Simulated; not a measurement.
# Computing U for Mn in SrMn2P2

Linear response gives U from how a shell's filling answers a small shift of its potential. The runs below do this for SrMn2P2.

Calculated with an electronic-structure code; functionals named at each step; plane waves, collinear spin, no spin–orbit coupling.

## (1) Starting point

The structure is trigonal, space group P-3m1 (No. 164). The conventional cell has a = 3.852 Å, b = 3.852 Å, c = 7.126 Å, α = 90.00°, β = 90.00°, γ = 120.00°. Sr has 6 P at 3.06 Å nearest. Mn has 4 P at 2.27 to 2.32 Å nearest. P has 4 Mn at 2.27 to 2.32 Å and 3 Sr at 3.06 Å nearest. Farther neighbours are not listed.

The cell comes from a database of computed structures, and need not be the one that the compound takes in experiment.

## (2) The reference order

The response depends on the magnetic state, so a state is chosen first.

2 starts were run under PBE; the lowest per atom is taken, and its run is shown. Energies are taken at zero occupation width.

input.yaml

```yaml
crystal:
  lattice:
    - [3.851726377, 0.0, 0.0]
    - [-1.925863189, 3.335692891, 0.0]
    - [0.0, 0.0, 7.125747]
  atoms:
    - { symbol: Sr, position: [0.0, 0.0, 0.0] }
    - { symbol: Mn, position: [0.666666667, 0.333333333, 0.387774], spin: 3.5 }
    - { symbol: Mn, position: [0.333333333, 0.666666667, 0.612226], spin: -3.5 }
    - { symbol: P, position: [0.666666667, 0.333333333, 0.705941] }
    - { symbol: P, position: [0.333333333, 0.666666667, 0.294059] }
magnetization:
  spin_polarized: true
kpoints:
  mp_grid: { grid: [9, 9, 4] }
hamiltonian:
  xc: pbe
scf:
  occupations: { method: fermi_dirac, width: 0.09 }
output:
  eigenvalues: true
  write_density: true
  write_potential: true
  elf: true
  volumetric_format: npy
```

Launch:

```sh
$ dft run input.yaml --threads 4 --pin off --max-ram 8192MiB --backend cpu --events-out ev --progress --plain --runs-dir out
```

Numbers of over 12 decimals in the logs are rounded to 6 here.

Output:

```text
Engine: dft, aarch64-unknown-linux-gnu
Pseudopotentials: kind: paw
Pseudopotential: Sr, paw, valence charge 10, recommended cutoff 420 eV (normal), Sr.paw
Pseudopotential: Mn, paw, valence charge 15, recommended cutoff 420 eV (normal), Mn.paw
Pseudopotential: P, paw, valence charge 5, recommended cutoff 420 eV (normal), P.paw
Functional definition: PBE
  parameter kappa = 0.804
  parameter beta = 0.066725
  exchange = pbe_x(kappa = kappa, mu = beta*pi^2/3)
  correlation = pbe_c(beta = beta)
Crystal: 5 atoms, lattice volume = 91.553 Å³
Basis set: ecut = 420 eV, 1811 PW (Γ)
Bands: 35, of which v1, the nominal top of the filled ones, is band 25 counted from 1 (24 counted from 0)
Symmetry: 6 space group operations
Space group: P3m1 (ITA 156), of the structure as read, at distance tolerance 4.5e-5 Å
Magnetic group: BNS 164.87 (UNI 1317), of the structure as read, at distance tolerance 4.5e-5 Å
k-points: 43 of 324 (time reversal used)
Non-local potential: Sr, projectors of the file, l = 0: 3, l = 1: 2, l = 2: 2
Non-local potential: Mn, projectors of the file, l = 0: 3, l = 1: 2, l = 2: 3, l = 3: 1
Non-local potential: P, projectors of the file, l = 0: 2, l = 1: 2, l = 2: 2
PAW form: soft (Blöchl's): semilocal exchange-correlation on the pseudo side does not see the compensation charge
PAW one-centre angular grid: Sr, 110 points (default); XC on 64 Gauss nodes
PAW one-centre angular grid: Mn, 590 points (default); XC on 64 Gauss nodes
PAW one-centre angular grid: P, 110 points (default); XC on 64 Gauss nodes
[...]
SCF 1 converged in 14 iterations: F = -12856.621331 eV  dr2 = 4.20e-8
[...]
SCF converged after 14 iterations
Magnetization: -0.0000 μB (25.0000 up, 25.0000 down)
Absolute magnetization: 6.0248 μB (∫|ρ↑−ρ↓|, with the PAW one-centre terms)
Spin contamination: 2.5594 ħ² per cell (⟨S²⟩ above its minimum at these occupations)
Per-site moments (μB) at R_I (Å): [(-7.122070922774515e-7, 1.260383), (2.529985, 0.935211), (-2.529989, 0.935211), (0.026460, 0.935211), (-0.026459, 0.935211)]
Free energy (F): -12856.621331 eV
Harris-Foulkes:  -12856.621331 eV  (|F-HF|=3.91e-8)
Internal energy: -12856.525222 eV  (E = F + TS)
E sigma→0 (E₀):  -12856.573276 eV
Entropy (-TS):   -0.096109 eV (-19.222 meV/atom)
Fermi energy:    11.077224 eV
--- Per-component energies (eV) ---
  E_band       = -612.103031
  E_kinetic    = 1003.961746
  E_local      = -6414.578389  (includes V_loc(G=0)·N_el)
  E_nonlocal   = 755.750038
  E_hartree    = 2639.280479
  E_xc         = -527.379595
  E_vxc        = -579.552490  (∫ρ·V_xc dr)
  E_paw        = -6435.665819  (= ΣΔE_a)
  E_vpaw       = -656.247057  (= ΣTr[D̂ρ^β])
  E_aug_tail   = -0.000014  (compensation charges beyond the density's cutoff)
  E_ewald      = -3877.893667
  E_smearing   = -0.096109  (= −TS)
  E_closure    = 0.000000  (closes the sum)
  Σ components = -12856.621331   (vs F -12856.621331, Δ=0.00e0)
--- Band table (eV; the first three rows and the last of 86) ---
  k-point 0 ↑: bands = [... 21 lower, 9.3752, 10.5803, 11.4535, 11.4535, 12.4666, 12.7542, 12.7542, 13.7816, ... 6 higher]
  k-point 1 ↑: bands = [... 21 lower, 9.4118, 10.4539, 11.4004, 11.4004, 12.0876, 12.7435, 12.7435, 14.0526, ... 6 higher]
  k-point 2 ↑: bands = [... 21 lower, 9.4497, 10.3163, 11.3466, 11.3466, 11.8768, 12.7381, 12.7381, 13.8667, ... 6 higher]
  k-point 42 ↓: bands = [... 21 lower, 9.0479, 9.6982, 9.7559, 10.0270, 11.0877, 11.7741, 11.8770, 12.7389, ... 6 higher]
```

Elapsed: 21 s, on 4 threads of Arm Neoverse N1, shared host; peak memory 0.53 GiB; 80 s of CPU time.

Reading the cycles: dr2 is the Hartree energy of the density residual (eV), the measure of convergence; HF is the Harris–Foulkes estimate of the energy, which meets the free energy F at convergence.

```tsv
start	atoms	final state	energy (meV an atom)
parallel ++	5	ferromagnetic	22.8
compensated +−	5	antiferromagnetic	0.0
```

Spin moment in the sphere by atom:

```tsv
atom	spin moment in the sphere (μB)
Sr1	0.00
Mn2	2.53
Mn3	-2.53
P4	0.03
P5	-0.03
```

Spin density of the compensated +− start:

Spin density in the ac plane at fractional y = 0.333, with atoms of Mn and P within 0.2 Å of it.

Values in e/Å³, 24 rows by 14 columns, each cell a mean:
```
 0.0  0.0  0.0  0.0  0.0  0.0  0.0  0.0  0.0  0.0  0.0  0.0  0.0  0.0
 0.0  0.0  0.0  0.0  0.0  0.0  0.0  0.0  0.0  0.0  0.0  0.0  0.0  0.0
 0.0  0.0  0.0  0.0  0.0  0.0  0.0  0.0  0.0  0.0  0.0  0.0  0.0  0.0
 0.0  0.0  0.0  0.0  0.0  0.0  0.0  0.0  0.0  0.0  0.0  0.0  0.0  0.0
 0.0  0.0  0.0  0.0  0.0  0.0  0.0  0.0  0.0  0.0  0.0  0.0  0.0  0.0
 0.0  0.0  0.0  0.0  0.0  0.0  0.0  0.0  0.0  0.0  0.0  0.0  0.0  0.0
 0.0  0.0  0.0  0.0  0.0  0.0  0.0  0.0  0.0  0.0  0.0  0.0  0.0  0.0
 0.0  0.0 -0.1 -0.1  0.0  0.0  0.0  0.0  0.0  0.0  0.0  0.0  0.0  0.0
 0.0 -0.1 -0.1 -0.1  0.0  0.0  0.0  0.0  0.0  0.0  0.0  0.0  0.0  0.0
 0.0 -0.1 -0.1 -0.1 -0.1  0.0  0.0  0.0  0.0  0.0  0.0  0.0  0.0  0.0
 0.0  0.0 -0.1 -0.1  0.0  0.0  0.0  0.0  0.0  0.0  0.0  0.0  0.0  0.0
 0.0  0.0  0.0  0.0  0.0  0.0  0.0  0.1  0.1  0.1  0.1  0.1  0.0  0.0
 0.0  0.0  0.0  0.0  0.0  0.0  0.1  0.3  0.6  1.0  0.8  0.4  0.1  0.1
 0.0  0.0  0.0  0.0  0.0  0.1  0.2  0.7  1.8  3.0  2.4  1.0  0.3  0.1
 0.0  0.0  0.0  0.0  0.0  0.1  0.2  0.9  2.7  4.6  3.6  1.5  0.3  0.1
 0.0  0.0  0.0  0.0  0.0  0.0  0.1  0.6  1.5  2.4  1.9  0.8  0.2  0.1
 0.0  0.0  0.0  0.0  0.0  0.0  0.1  0.2  0.3  0.5  0.4  0.2  0.1  0.0
 0.0  0.0  0.0  0.0  0.0  0.0  0.0  0.1  0.1  0.2  0.1  0.1  0.0  0.0
 0.0  0.0  0.0  0.0  0.0  0.0  0.0  0.0  0.0  0.0  0.0  0.0  0.0  0.0
 0.0  0.0  0.0  0.0  0.0  0.0  0.0  0.0  0.0  0.0  0.0  0.0  0.0  0.0
 0.0  0.0  0.0  0.0  0.0  0.0  0.0  0.0  0.0  0.0  0.0  0.0  0.0  0.0
 0.0  0.0  0.0  0.0  0.0  0.0  0.0  0.0  0.0  0.0  0.0  0.0  0.0  0.0
 0.0  0.0  0.0  0.0  0.0  0.0  0.0  0.0  0.0  0.0  0.0  0.0  0.0  0.0
 0.0  0.0  0.0  0.0  0.0  0.0  0.0  0.0  0.0  0.0  0.0  0.0  0.0  0.0
```
Columns run along a (3.9 Å), rows up along c (7.1 Å). Atoms in or near the plane, at fractional coordinates: Mn at (0.67, 0.39), P at (0.67, 0.71).

## (3) PBE

A run without U, to see what the plain functional makes of this start.

input.yaml

```yaml
crystal:
  lattice:
    - [3.851726377, 0.0, 0.0]
    - [-1.925863189, 3.335692891, 0.0]
    - [0.0, 0.0, 7.125747]
  atoms:
    - { symbol: Sr, position: [0.0, 0.0, 0.0] }
    - { symbol: Mn, position: [0.666666667, 0.333333333, 0.387774], spin: 2.8 }
    - { symbol: Mn, position: [0.333333333, 0.666666667, 0.612226], spin: -2.8 }
    - { symbol: P, position: [0.666666667, 0.333333333, 0.705941] }
    - { symbol: P, position: [0.333333333, 0.666666667, 0.294059] }
magnetization:
  spin_polarized: true
kpoints:
  mp_grid: { grid: [10, 10, 5] }
hamiltonian:
  xc: pbe
scf:
  occupations: { method: fermi_dirac, width: 0.1 }
output:
  eigenvalues: true
```

Output:

```text
[...]
Crystal: 5 atoms, lattice volume = 91.553 Å³
Basis set: ecut = 420 eV, 1811 PW (Γ)
Bands: 34, of which v1, the nominal top of the filled ones, is band 25 counted from 1 (24 counted from 0)
Symmetry: 6 space group operations
[...]
k-points: 58 of 500 (time reversal used)
[...]
Starting moments: Σ|m| = 5.6 μB on 2 of 5 sites
[...]
SCF iter   1: F=—  HF=-12857.581861 eV  |F-HF|=—  |Δ(HF+E_count)|=         —  Δρ=3.57e-2 (↑3.57e-2 ↓3.57e-2)  dr2=1.04e1  dr2_m=6.57e-2  M=0.000 μB ∫|m|=5.559 μB  β_m=0.30  ethr=3.10e-3  ⟨swp⟩=8.3  Hψ=21416  notcnv=0
[...]
SCF iter  14: F=-12856.632574 eV  HF=-12856.632574 eV  |F-HF|=3.51e-8  |Δ(HF+E_count)|=  7.88e-10  Δρ=2.94e-6 (↑2.94e-6 ↓2.92e-6)  dr2=3.79e-8  dr2_m=1.88e-10  M=-0.000 μB ∫|m|=6.015 μB  ethr=1.22e-10  ⟨swp⟩=3.2  Hψ=14230  notcnv=0
SCF 1 converged in 14 iterations: F = -12856.632574 eV  dr2 = 3.79e-8
[...]
SCF converged after 14 iterations
Magnetization: -0.0000 μB (25.0000 up, 25.0000 down)
Absolute magnetization: 6.0145 μB (∫|ρ↑−ρ↓|, with the PAW one-centre terms)
[...]
Per-site moments (μB) at R_I (Å): [(-6.67882129338053e-7, 1.260383), (2.525823, 0.935211), (-2.525842, 0.935211), (0.026697, 0.935211), (-0.026695, 0.935211)]
Free energy (F): -12856.632574 eV
[...]
Internal energy: -12856.517861 eV  (E = F + TS)
E sigma→0 (E₀):  -12856.575217 eV
Entropy (-TS):   -0.114713 eV (-22.943 meV/atom)
Fermi energy:    11.070149 eV
[...]
--- Band table (eV; the first three rows and the last of 116) ---
  k-point 0 ↑: bands = [... 21 lower, 9.3754, 10.5801, 11.4531, 11.4531, 12.4667, 12.7546, 12.7546, 13.7811, ... 5 higher]
  k-point 1 ↑: bands = [... 21 lower, 9.4006, 10.4944, 11.4166, 11.4166, 12.1763, 12.7467, 12.7467, 14.1186, ... 5 higher]
  k-point 2 ↑: bands = [... 21 lower, 9.4426, 10.3438, 11.3567, 11.3567, 11.9099, 12.7392, 12.7392, 13.8983, ... 5 higher]
  k-point 57 ↓: bands = [... 21 lower, 9.0498, 9.6196, 9.8216, 10.0699, 11.1112, 11.7431, 11.8938, 12.6850, ... 5 higher]
```

Run time: 23 s. Hardware: 4 threads; peak memory 0.55 GiB.

Numbers from this step:

```
magnetization  : 0 μB
final state    : antiferromagnetic
largest moment : 2.526 μB
```

## (4) PBE, one cell

The cheapest recipe shifts the site in the one cell.

Edit input.yaml of step 3 so:

```diff
@@ -14,5 +14,8 @@
 kpoints:
-  mp_grid: { grid: [10, 10, 5] }
+  mp_grid: { grid: [8, 8, 4] }
 hamiltonian:
   xc: pbe
+  hubbard:
+    sites: [{ species: Mn, l: d, u_eff: linear-response }]
+    projectors: ortho-atomic
 scf:
```

Output:

```text
[...]
davidson cushion auto → off  (block headroom 9 ≥ Hubbard manifold empty extent 5; pin scf.eigensolver.cushion to override)
LR-U cycle 1: input U_eff = [0.000, 0.000] eV
Crystal: 5 atoms, lattice volume = 91.553 Å³
Basis set: ecut = 420 eV, 1811 PW (Γ)
Bands: 34, of which v1, the nominal top of the filled ones, is band 25 counted from 1 (24 counted from 0)
Symmetry: 6 space group operations
[...]
k-points: 35 of 256 (time reversal used)
[...]
Starting moments: Σ|m| = 5.6 μB on 2 of 5 sites
[...]
iter 1 solved again at ethr=6.55e-3 eV; its pass at ethr=1.00e-1 eV (dr2=3.28e0 eV) is discarded
[...]
SCF iter  10: F=—  HF=-12856.631411 eV  |F-HF|=—  |Δ(HF+E_count)|=   6.40e-4  Δρ=1.35e-4 (↑1.02e-4 ↓1.35e-4)  dr2=1.05e-5  dr2_m=6.47e-6  M=0.000 μB ∫|m|=5.988 μB  β_m=0.30  ethr=2.96e-7  ⟨swp⟩=3.2  Hψ=5467  notcnv=0
[...]
spin-set hold released at iteration 10 (site moments contracting): the magnetisation degrees of freedom join the quasi-Newton model from the next iteration; the mixer history was flushed
SCF iter  11: F=—  HF=-12856.631787 eV  |F-HF|=—  |Δ(HF+E_count)|=   3.76e-4  Δρ=1.78e-4 (↑1.78e-4 ↓1.17e-4)  dr2=1.74e-5  dr2_m=1.41e-5  M=-0.000 μB ∫|m|=5.991 μB  β_m=0.65  ethr=2.11e-8  ⟨swp⟩=4.1  Hψ=5610  notcnv=0
[...]
SCF iter  24: F=-12856.632197 eV  HF=-12856.632197 eV  |F-HF|=1.82e-12  |Δ(HF+E_count)|=    0.00e0  Δρ=1.20e-8 (↑1.20e-8 ↓7.21e-9)  dr2=3.41e-13  dr2_m=3.20e-14  M=-0.000 μB ∫|m|=6.008 μB  ethr=1.00e-12  ⟨swp⟩=2.0  Hψ=4242  notcnv=0
SCF 1 converged in 24 iterations: F = -12856.632197 eV  dr2 = 3.41e-13
[...]
Starting moments: Σ|m| = 5.6 μB on 2 of 5 sites; this step starts from the density that it was given
[...]
eigensolver tolerance schedule: the retry pair's looser diagonalisation over-reported the residual by 0.24 of it (diagonalisation noise at 0.25 of the residual, at the tolerance the schedule requests for it); recorded, not acted on — ethr = c·dr2/N_el stays at c = 1.0e-1
[...]
SCF 2 converged in 14 iterations: F = -12856.557869 eV  dr2 = 7.09e-13
[...]
SCF 3 converged in 14 iterations: F = -12856.706560 eV  dr2 = 1.58e-12
[...]
LR-U cycle 1: largest |computed − input| of the U and V asked for = 3.4193 eV
LR-U result after 1 cycle(s), on one cell, whose images are shifted too, at d_alpha = 0.0125 eV:
  orbit [1]: n₀ = 5.9476, χ₀ = -1.0285 eV⁻¹, χ = -0.2229 eV⁻¹, U = 3.419 eV, projected Ū = 3.419 eV over the magnetic orbit of site 1 (written back: yes)
[...]
Signs of the perturbation — the screened responses to the two lie 0.07 % off their mean on orbit [1]
[...]
SCF 4 converged in 17 iterations: F = -12852.695312 eV  dr2 = 1.07e-8
[...]
SCF converged after 17 iterations
Magnetization: -0.0000 μB (25.0000 up, 25.0000 down)
Absolute magnetization: 8.5361 μB (∫|ρ↑−ρ↓|, with the PAW one-centre terms)
[...]
Per-site moments (μB) at R_I (Å): [(5.0809176797345914e-8, 1.260383), (3.606352, 0.935211), (-3.606352, 0.935211), (0.020814, 0.935211), (-0.020814, 0.935211)]
Free energy (F): -12852.695312 eV
[...]
Internal energy: -12852.654223 eV  (E = F + TS)
E sigma→0 (E₀):  -12852.674767 eV
Entropy (-TS):   -0.041089 eV (-8.218 meV/atom)
Fermi energy:    11.578119 eV
[...]
--- Band table (eV; the first three rows and the last of 70) ---
  k-point 0 ↑: bands = [... 21 lower, 9.2280, 10.3981, 11.9470, 11.9470, 12.5362, 13.1564, 13.1564, 14.1347, ... 5 higher]
  k-point 1 ↑: bands = [... 21 lower, 9.2587, 9.9646, 11.8507, 11.8507, 12.4366, 13.1775, 13.1775, 14.6798, ... 5 higher]
  k-point 2 ↑: bands = [... 21 lower, 9.2908, 9.4752, 11.7550, 11.7550, 12.3845, 13.2243, 13.2243, 14.4617, ... 5 higher]
  k-point 34 ↓: bands = [... 21 lower, 8.2078, 8.7394, 9.1107, 9.5563, 12.3887, 12.5754, 12.6574, 13.8584, ... 5 higher]
Occupation matrices written to <dir>
```

It took 70 s on 4 threads; peak memory 0.53 GiB.

Bare and screened response, and U:

```tsv
site	electrons	χ₀ (1/eV)	χ (1/eV)	U (eV)
Mn2	5.948	-1.029	-0.2229	3.42
Mn3	5.948	-1.029	-0.2229	3.42
```

For Mn2 the on-site elements alone give 1/χ₀ − 1/χ = 3.51 eV, the inverses of the full matrices 3.16 eV, and the program reports 3.42 eV, after an interpolation towards a dense mesh that it makes on unshifted meshes and on single cells of several shells. The state, moments and gap printed next belong to the closing SCF at this U.

Numbers from this step:

| Item | Value |
| --- | --- |
| magnetization | 0 μB |
| final state | antiferromagnetic |
| largest moment | 3.606 μB |

U on Mn is 3.42 eV. All images of the site are shifted together here, so the value is not converged.

## (5) PBE, q-mesh 2×2×1

A mesh of wavevectors stands for a supercell in which the shifted site is farther from its images.

Edit input.yaml of step 4 so:

```diff
@@ -20,2 +20,3 @@
     projectors: ortho-atomic
+    lr: { qmesh: [2, 2, 1] }
 scf:
```

Output:

```text
[...]
LR-U cycle 1: input U_eff = [0.000, 0.000] eV
Crystal: 5 atoms, lattice volume = 91.553 Å³
Basis set: ecut = 420 eV, 1811 PW (Γ)
Bands: 34, of which v1, the nominal top of the filled ones, is band 25 counted from 1 (24 counted from 0)
Symmetry: 6 space group operations
[...]
k-points: 35 of 256 (time reversal used)
[...]
Starting moments: Σ|m| = 5.6 μB on 2 of 5 sites
[...]
SCF iter  24: F=-12856.632197 eV  HF=-12856.632197 eV  |F-HF|=1.82e-12  |Δ(HF+E_count)|=    0.00e0  Δρ=1.20e-8 (↑1.20e-8 ↓7.21e-9)  dr2=3.41e-13  dr2_m=3.20e-14  M=-0.000 μB ∫|m|=6.008 μB  ethr=1.00e-12  ⟨swp⟩=2.0  Hψ=4242  notcnv=0
SCF 1 converged in 24 iterations: F = -12856.632197 eV  dr2 = 3.41e-13
[...]
LR-U reference ψ shed before the perturbed-orbit SCFs — 0.06 GiB of wavefunction and exchange-operator storage released
NSCF: frozen V_eff on 35 k-points
[...]
DFPT response loops at q = (0, -0.5, 0) (fractional): preconditioner auto → Kerker (q_TF=auto, 2.467 Å⁻¹) (partly filled bands, converged f_vac=0.000); β = 1.00, the filter's whole step (`scf.mixing.beta` (0.30) is not read by the response loops under this deck's `scf.mixing.preconditioner`; to damp them name `kerker` or `kerker_dos`, under which they read `scf.mixing.beta`, and type it under 1.00, their step now; both keys bind the ground state too); Broyden in place of MSR1
[...]
LR-U cycle 1: largest |computed − input| of the U and V asked for = 3.8177 eV
LR-U result after 1 cycle(s), on the 2×2×1 q mesh at shift [0, 0, 0]:
[...]
q = [0.0000, 0.0000, 0.0000], weight 0.2500: sites [1] shifted on 35 pairs of k-points with 34 bands, 9 passes, the loops' stops and last bands leave some 1.1e-4 eV⁻¹ in χ
[...]
SCF 2 converged in 17 iterations: F = -12852.365674 eV  dr2 = 8.60e-9
[...]
SCF converged after 17 iterations
Magnetization: -0.0000 μB (25.0000 up, 25.0000 down)
Absolute magnetization: 8.6729 μB (∫|ρ↑−ρ↓|, with the PAW one-centre terms)
[...]
Per-site moments (μB) at R_I (Å): [(-8.86454715380857e-8, 1.260383), (3.667430, 0.935211), (-3.667430, 0.935211), (0.019608, 0.935211), (-0.019607, 0.935211)]
Free energy (F): -12852.365674 eV
[...]
Internal energy: -12852.329102 eV  (E = F + TS)
E sigma→0 (E₀):  -12852.347388 eV
Entropy (-TS):   -0.036572 eV (-7.314 meV/atom)
Fermi energy:    11.621373 eV
[...]
--- Band table (eV; the first three rows and the last of 70) ---
  k-point 0 ↑: bands = [... 21 lower, 9.2678, 10.4098, 11.9536, 11.9536, 12.5456, 13.2576, 13.2576, 14.1725, ... 5 higher]
  k-point 1 ↑: bands = [... 21 lower, 9.2982, 9.9461, 11.8554, 11.8554, 12.4767, 13.2798, 13.2798, 14.7006, ... 5 higher]
  k-point 2 ↑: bands = [... 21 lower, 9.3300, 9.4197, 11.7580, 11.7580, 12.4401, 13.3307, 13.3307, 14.5127, ... 5 higher]
  k-point 34 ↓: bands = [... 21 lower, 8.1303, 8.7208, 9.0899, 9.5468, 12.5079, 12.6518, 12.7659, 13.9789, ... 5 higher]
Occupation matrices written to <dir>
```

Run time: 2.2 min. Hardware: 4 threads; peak memory 1.1 GiB; 8.6 min of CPU time.

The response of each shell:

```tsv
site	electrons	χ₀ (1/eV)	χ (1/eV)	U (eV)
Mn2	5.948	-1.194	-0.2125	3.82
Mn3	5.948	-1.194	-0.2125	3.82
```

For Mn2 the on-site elements alone give 1/χ₀ − 1/χ = 3.87 eV, the inverses of the full matrices 3.78 eV, and the program reports 3.82 eV, after an interpolation towards a dense mesh that it makes on unshifted meshes and on single cells of several shells. The state, moments and gap printed next belong to the closing SCF at this U.

This step gave:

```
magnetization  : 0 μB
final state    : antiferromagnetic
largest moment : 3.667 μB
```

U on Mn is 3.82 eV here against 3.42 eV (+12 %) in the run that differs in the way the response is sampled alone (PBE, one cell), at 1.9 times its CPU time.

## (6) PBE, q-mesh 2×2×2

This input is changed on purpose, to see how the response run answers a poor choice.

Edit input.yaml of step 5 so:

```diff
@@ -14,3 +14,3 @@
 kpoints:
-  mp_grid: { grid: [8, 8, 4] }
+  mp_grid: { grid: [12, 12, 6] }
 hamiltonian:
@@ -20,5 +20,6 @@
     projectors: ortho-atomic
-    lr: { qmesh: [2, 2, 1] }
+    lr: { qmesh: [2, 2, 2], d_alpha: 0.05 }
 scf:
   occupations: { method: fermi_dirac, width: 0.1 }
+  max_iter: 100
 output:
```

Output:

```text
Error: inconsistent input (hamiltonian.hubbard.lr.d_alpha, hamiltonian.hubbard.lr.qmesh): on qmesh the responses are derivatives, which take no amplitude; drop d_alpha or qmesh
```

Elapsed: 0.07 s, on 4 threads; peak memory 0.081 GiB.

The program refused the input before any cycle.

The program's message: “Error: inconsistent input (hamiltonian.hubbard.lr.d_alpha, hamiltonian.hubbard.lr.qmesh): on qmesh the responses are derivatives, which take no amplitude; drop d_alpha or qmesh”

The fault put into the input: d_alpha beside a q mesh.

[end of part 1 of 2]

[Logs and program files are shortened in this print: banners, set-up blocks, solver, clock and traceback lines can be left out without a mark of their own.]

[Logs are printed without paths, hosts, clocks, repeated set-up lines and the standing remarks that a program may print on its own settings, such as how far it seeks lower states.]

[Hosts, paths, dates, database ids (printed as entryN), source tags and the programs' standing remarks are cut or masked in the printed files.]

[Where a cell is said to come from a database of computed structures, the database is the Materials Project.]
